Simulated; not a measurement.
## GdIn3: parallel and opposed starts

Aim: find out whether GdIn3 carries moments, and which collinear order costs least.

Program: an electronic-structure code. Level of theory: PBEsol with U = 6 eV on Gd f; plane-wave spin-polarised DFT, collinear, default PAW files, self-consistent single point. Results are calculated unless marked as measured.

This is a report of a sequence of runs, with most program output left out.

In doubt: couplings from runs with rigid moments are approximate, which bears on exchange couplings and what follows from them.

**1. The starting structure**

Symmetry: Pm-3m, No. 221, cubic system. The conventional cell has a = 4.639 Å, b = 4.639 Å, c = 4.639 Å, α = 90.00°, β = 90.00°, γ = 90.00°. Nearest to Gd lie 12 In at 3.28 Å. Nearest to In lie 4 Gd at 3.28 Å and 8 In at 3.28 Å. Farther neighbours are not listed.

**2. Run 1 (ferro +)**

The first start has every moment pointing the same way.

input.yaml reads:

```yaml
crystal:
  lattice:
    - [4.63934027, 0.0, 0.0]
    - [0.0, 4.63934027, 0.0]
    - [0.0, 0.0, 4.63934027]
  atoms:
    - { symbol: Gd, position: [0.0, 0.0, 0.0], spin: 7.0 }
    - { symbol: In, position: [0.5, 0.0, 0.5] }
    - { symbol: In, position: [0.0, 0.5, 0.5] }
    - { symbol: In, position: [0.5, 0.5, 0.0] }
magnetization:
  spin_polarized: true
kpoints:
  mp_grid: { grid: [10, 10, 10] }
hamiltonian:
  xc: pbesol
  hubbard: { sites: [{ species: Gd, l: f, u_eff: 6.0 }] }
scf:
  occupations: { method: fermi_dirac, width: 0.15 }
checkpoint:
  write: ground.run
  compress: false
  write_wavefunctions: false
  write_every: 100000
output:
  write_density: true
  write_potential: true
  elf: true
  volumetric_format: npy
```

Run with:

```console
dft run input.yaml --threads 4 --pin off --max-ram 8192MiB --backend cpu --events-out ev --progress --plain --runs-dir out
```

Run time: 8.4 s. Hardware: 4 threads of Arm Neoverse V2, shared host; peak memory 0.77 GiB.

Site moment by atom:

| atom | site moment (μB) |
| --- | --- |
| Gd1 | 7.13 |
| In2 | -0.01 |
| In3 | -0.01 |
| In4 | -0.01 |

The run ends ferromagnetic, with moments up to 7.13 μB.

Spin density in the ac plane at fractional y = 0.000, with atoms of Gd and In within 0.2 Å of it.

Ten even steps from '0' (0 e/Å³) to '9' (13 e/Å³), each cell a mean:
```
73000000000015
10000000000001
00000000000000
00000000000000
00000000000000
00000000000000
00000000000000
00000000000000
00000000000000
00000000000000
00000000000000
00000000000000
42000000000003
94000000000017
```
Columns run along a (4.6 Å), rows up along c (4.6 Å). Atoms in or near the plane, at fractional coordinates: Gd at (0.00, 0.00), In at (0.50, 0.50).

Valence density in the ac plane at fractional y = 0.000, with atoms of Gd and In within 0.2 Å of it. It is the smooth field of the valence electrons, not physical close to the nuclei.

Values in e/Å³, 14 rows by 14 columns, each cell a mean:
```
11  7  2  0  0  0  0  0  0  0  0  1  4  9
 5  3  1  0  0  0  0  0  0  0  0  1  2  4
 1  1  0  0  0  0  0  0  0  0  0  0  1  1
 0  0  0  0  0  0  0  0  0  0  0  0  0  0
 0  0  0  0  0  1  2  2  1  1  0  0  0  0
 0  0  0  0  1  2  5  7  4  1  0  0  0  0
 0  0  0  0  1  3  9 11  7  2  0  0  0  0
 0  0  0  0  1  3  7  9  5  2  0  0  0  0
 0  0  0  0  0  1  3  3  2  1  0  0  0  0
 0  0  0  0  0  0  1  1  1  0  0  0  0  0
 1  0  0  0  0  0  0  0  0  0  0  0  0  0
 3  2  1  0  0  0  0  0  0  0  0  0  1  2
 8  5  2  0  0  0  0  0  0  0  0  1  3  7
13  8  3  1  0  0  0  0  0  0  0  1  5 11
```
Columns run along a (4.6 Å), rows up along c (4.6 Å). Atoms in or near the plane, at fractional coordinates: Gd at (0.00, 0.00), In at (0.50, 0.50).

ELF in the ac plane at fractional y = 0.000, with atoms of Gd and In within 0.2 Å of it. It is the smooth field of the valence electrons, not physical close to the nuclei.

Values, 14 rows by 14 columns, each cell a mean:
```
0.55 0.78 0.76 0.36 0.10 0.15 0.26 0.29 0.22 0.11 0.15 0.56 0.81 0.70
0.81 0.78 0.59 0.22 0.13 0.24 0.34 0.36 0.31 0.19 0.12 0.37 0.70 0.81
0.61 0.50 0.28 0.14 0.22 0.33 0.35 0.35 0.35 0.30 0.17 0.17 0.37 0.56
0.16 0.13 0.13 0.22 0.32 0.29 0.27 0.26 0.27 0.31 0.30 0.17 0.12 0.15
0.10 0.13 0.23 0.33 0.29 0.27 0.24 0.22 0.26 0.27 0.31 0.30 0.19 0.11
0.20 0.25 0.34 0.32 0.27 0.21 0.08 0.04 0.13 0.26 0.27 0.35 0.31 0.22
0.27 0.32 0.37 0.30 0.26 0.14 0.01 0.00 0.04 0.22 0.26 0.35 0.36 0.29
0.24 0.29 0.36 0.31 0.27 0.18 0.03 0.01 0.08 0.24 0.27 0.35 0.34 0.26
0.13 0.18 0.28 0.34 0.28 0.26 0.18 0.14 0.21 0.27 0.29 0.33 0.24 0.15
0.10 0.10 0.16 0.28 0.31 0.28 0.27 0.26 0.27 0.29 0.32 0.22 0.13 0.10
0.40 0.30 0.17 0.15 0.28 0.34 0.31 0.30 0.32 0.33 0.22 0.14 0.22 0.36
0.78 0.71 0.48 0.17 0.16 0.28 0.36 0.37 0.34 0.23 0.13 0.28 0.59 0.76
0.72 0.81 0.71 0.30 0.10 0.18 0.29 0.32 0.25 0.13 0.13 0.50 0.78 0.78
0.27 0.72 0.78 0.40 0.10 0.13 0.24 0.27 0.20 0.10 0.16 0.61 0.81 0.55
```
Columns run along a (4.6 Å), rows up along c (4.6 Å). Atoms in or near the plane, at fractional coordinates: Gd at (0.00, 0.00), In at (0.50, 0.50).

**3. Run 2 (antiferro q=(1/2,1/2,1/2) +−)**

Wavevectors q are in fractions of the reciprocal vectors of the first cell as typed.

Now an order with opposed moments, at the same cutoff and smearing.

This order needs a doubled cell of 8 atoms.

input.yaml, the sections that differ from step 2:

```yaml
crystal:
  lattice:
    - [9.27868054, 0.0, 0.0]
    - [4.63934027, 4.63934027, 0.0]
    - [4.63934027, 0.0, 4.63934027]
  atoms:
    - { symbol: Gd, position: [0.0, 0.0, 0.0], spin: 7.0 }
    - { symbol: Gd, position: [0.5, 0.0, 0.0], spin: -7.0 }
    - { symbol: In, position: [0.0, 0.0, 0.5] }
    - { symbol: In, position: [0.5, 0.0, 0.5] }
    - { symbol: In, position: [0.5, 0.5, 0.5] }
    - { symbol: In, position: [0.0, 0.5, 0.5] }
    - { symbol: In, position: [0.0, 0.5, 0.0] }
    - { symbol: In, position: [0.5, 0.5, 0.0] }
kpoints:
  mp_grid: { grid: [5, 10, 10] }
# magnetization, hamiltonian, scf, checkpoint: as in step 2
# output: removed
```

It took 12 s on 4 threads; peak memory 1.3 GiB.

Site moment by atom:

| atom | site moment (μB) |
| --- | --- |
| Gd1 | 7.15 |
| Gd2 | -7.15 |
| In3 | 0.00 |
| In4 | 0.00 |
| In5 | 0.00 |
| In6 | 0.00 |
| In7 | 0.00 |
| In8 | 0.00 |

The run ends antiferromagnetic, with moments up to 7.15 μB, 1.17 meV an atom below the first run in free energy.

**4. Run 3 (antiferro q=(0,0,1/2) +−)**

A self-consistent run from these starting moments shows which magnetic state they lead to.

The cell is doubled to 8 atoms to hold this order.

This run holds the same structure in another cell (a 9.279 → 4.639 Å, b 6.561 → 4.639 Å, c 6.561 → 9.279 Å, α 60.0 → 90.0°, β 45.0 → 90.0°, γ 45.0 → 90.0°).

input.yaml, the sections that differ from step 3:

```yaml
crystal:
  lattice:
    - [4.63934027, 0.0, 0.0]
    - [0.0, 4.63934027, 0.0]
    - [0.0, 0.0, 9.27868054]
  atoms:
    - { symbol: Gd, position: [0.0, 0.0, 0.0], spin: 7.0 }
    - { symbol: Gd, position: [0.0, 0.0, 0.5], spin: -7.0 }
    - { symbol: In, position: [0.5, 0.0, 0.25] }
    - { symbol: In, position: [0.5, 0.0, 0.75] }
    - { symbol: In, position: [0.0, 0.5, 0.25] }
    - { symbol: In, position: [0.0, 0.5, 0.75] }
    - { symbol: In, position: [0.5, 0.5, 0.0] }
    - { symbol: In, position: [0.5, 0.5, 0.5] }
kpoints:
  mp_grid: { grid: [10, 10, 5] }
# magnetization, hamiltonian, scf, checkpoint: as in step 3
```

Run time: 22 s. Hardware: 4 threads; peak memory 1.9 GiB; 84 s of CPU time.

Site moment by atom:

| atom | site moment (μB) |
| --- | --- |
| Gd1 | 7.17 |
| Gd2 | -7.17 |
| In3 | 0.00 |
| In4 | 0.00 |
| In5 | 0.00 |
| In6 | 0.00 |
| In7 | -0.01 |
| In8 | 0.01 |

The run ends antiferromagnetic, with moments up to 7.17 μB, 2.85 meV an atom below the first run in free energy.

**5. Start 4: antiferro q=(0,1/2,1/2) +−**

The cell is doubled to 8 atoms to hold this order.

This run holds the same structure in another cell (b 4.639 → 9.279 Å, c 9.279 → 6.561 Å, α 90.0 → 45.0°).

input.yaml, the sections that differ from step 4:

```yaml
crystal:
  lattice:
    - [4.63934027, 0.0, 0.0]
    - [0.0, 9.27868054, 0.0]
    - [0.0, 4.63934027, 4.63934027]
  atoms:
    - { symbol: Gd, position: [0.0, 0.0, 0.0], spin: 7.0 }
    - { symbol: Gd, position: [0.0, 0.5, 0.0], spin: -7.0 }
    - { symbol: In, position: [0.5, 0.75, 0.5] }
    - { symbol: In, position: [0.5, 0.25, 0.5] }
    - { symbol: In, position: [0.0, 0.0, 0.5] }
    - { symbol: In, position: [0.0, 0.5, 0.5] }
    - { symbol: In, position: [0.5, 0.25, 0.0] }
    - { symbol: In, position: [0.5, 0.75, 0.0] }
kpoints:
  mp_grid: { grid: [10, 5, 10] }
# magnetization, hamiltonian, scf, checkpoint: as in step 4
```

It took 30 s on 4 threads; peak memory 2.1 GiB; 1.9 min of CPU time.

The run ends antiferromagnetic, with moments up to 7.19 μB, 4.13 meV an atom below the first run in free energy.

**6. The states side by side**

Lowest of the starts tried; no proof of the ground state. Ranking, by row:

| typed order | final state | order kept | energy over the lowest (meV an atom) | energy (meV a magnetic atom) | largest moment (μB) | net moment (μB a cell) | atoms |
| --- | --- | --- | --- | --- | --- | --- | --- |
| antiferro q=(0,1/2,1/2) +- | antiferromagnetic | yes | 0 | 0 | 7.189 | 0 | 8 |
| antiferro q=(0,0,1/2) +- | antiferromagnetic | yes | 1.284 | 5.136 | 7.167 | 0 | 8 |
| antiferro q=(1/2,1/2,1/2) +- | antiferromagnetic | yes | 2.966 | 11.86 | 7.151 | 0 | 8 |
| ferro + | ferromagnetic | yes | 4.135 | 16.54 | 7.131 | 7.161 | 4 |

**7. Do the couplings give these energies?**

Couplings from a run on the lowest state (rigid moments), the nearest shells, then any above a tenth of the largest J:

| pair | distance (Å) | mean J (meV) | range within the shell (meV) |
| --- | --- | --- | --- |
| Gd–Gd | 4.64 | -0.575 | 0.099 |
| Gd–Gd | 6.56 | -0.579 | 0 |
| Gd–Gd | 8.04 | 0.151 | 0 |
| Gd–Gd | 9.28 | 0.0146 | 0 |

With E = −Σ J e·e over ordered pairs, summed pair by pair out to 10.37 Å, the orders cost (meV a magnetic atom):

| typed order | self-consistent | from the couplings |
| --- | --- | --- |
| antiferro q=(0,1/2,1/2) +- | 0.0 | 0.0 |
| antiferro q=(0,0,1/2) +- | 5.1 | 4.5 |
| antiferro q=(1/2,1/2,1/2) +- | 11.9 | 9.9 |
| ferro + | 16.5 | 13.5 |

**8. Results**

```json
{
  "lowest state found": "antiferromagnetic (typed antiferro q=(0,1/2,1/2) +−)",
  "largest site moment in that state": "7.19 μB",
  "net moment a cell in that state": "0 μB",
  "next state": "antiferromagnetic, 5.14 meV a magnetic atom higher"
}
```

Of the runs that finished, the antiferromagnetic state from the start «antiferro q=(0,1/2,1/2) +−» lies lowest, with moments up to 7.19 μB, 5.1 meV a magnetic atom below the next, another antiferromagnetic state. The moments on Gd change by no more than 1 % between the orders, so they keep their size. The couplings rank the orders as the self-consistent runs do; the largest miss is 3.02 meV, on an order at 16.5 meV.

Caveats: Only free energies at a smearing of 0.15 eV are compared; with states at the Fermi level the differences shift at zero width. Only 4 distinct collinear end states were compared; further patterns, canted and longer-period orders are not in the ranking. The cell is a computed entry of a database, at its computed volume; whether it is the phase that this substance takes at low temperature was not checked, so the results belong to this structure alone. The 4f shell is half filled, so it carries no orbital moment to first order.

[Logs and program files are shortened in this print: banners, set-up blocks, solver, clock and traceback lines can be left out without a mark of their own.]

[Logs are printed without paths, hosts, clocks, repeated set-up lines and the standing remarks that a program may print on its own settings, such as how far it seeks lower states.]

[Hosts, paths, dates, database ids (printed as entryN), source tags and the programs' standing remarks are cut or masked in the printed files.]

[Where a cell is said to come from a database of computed structures, the database is the Materials Project.]
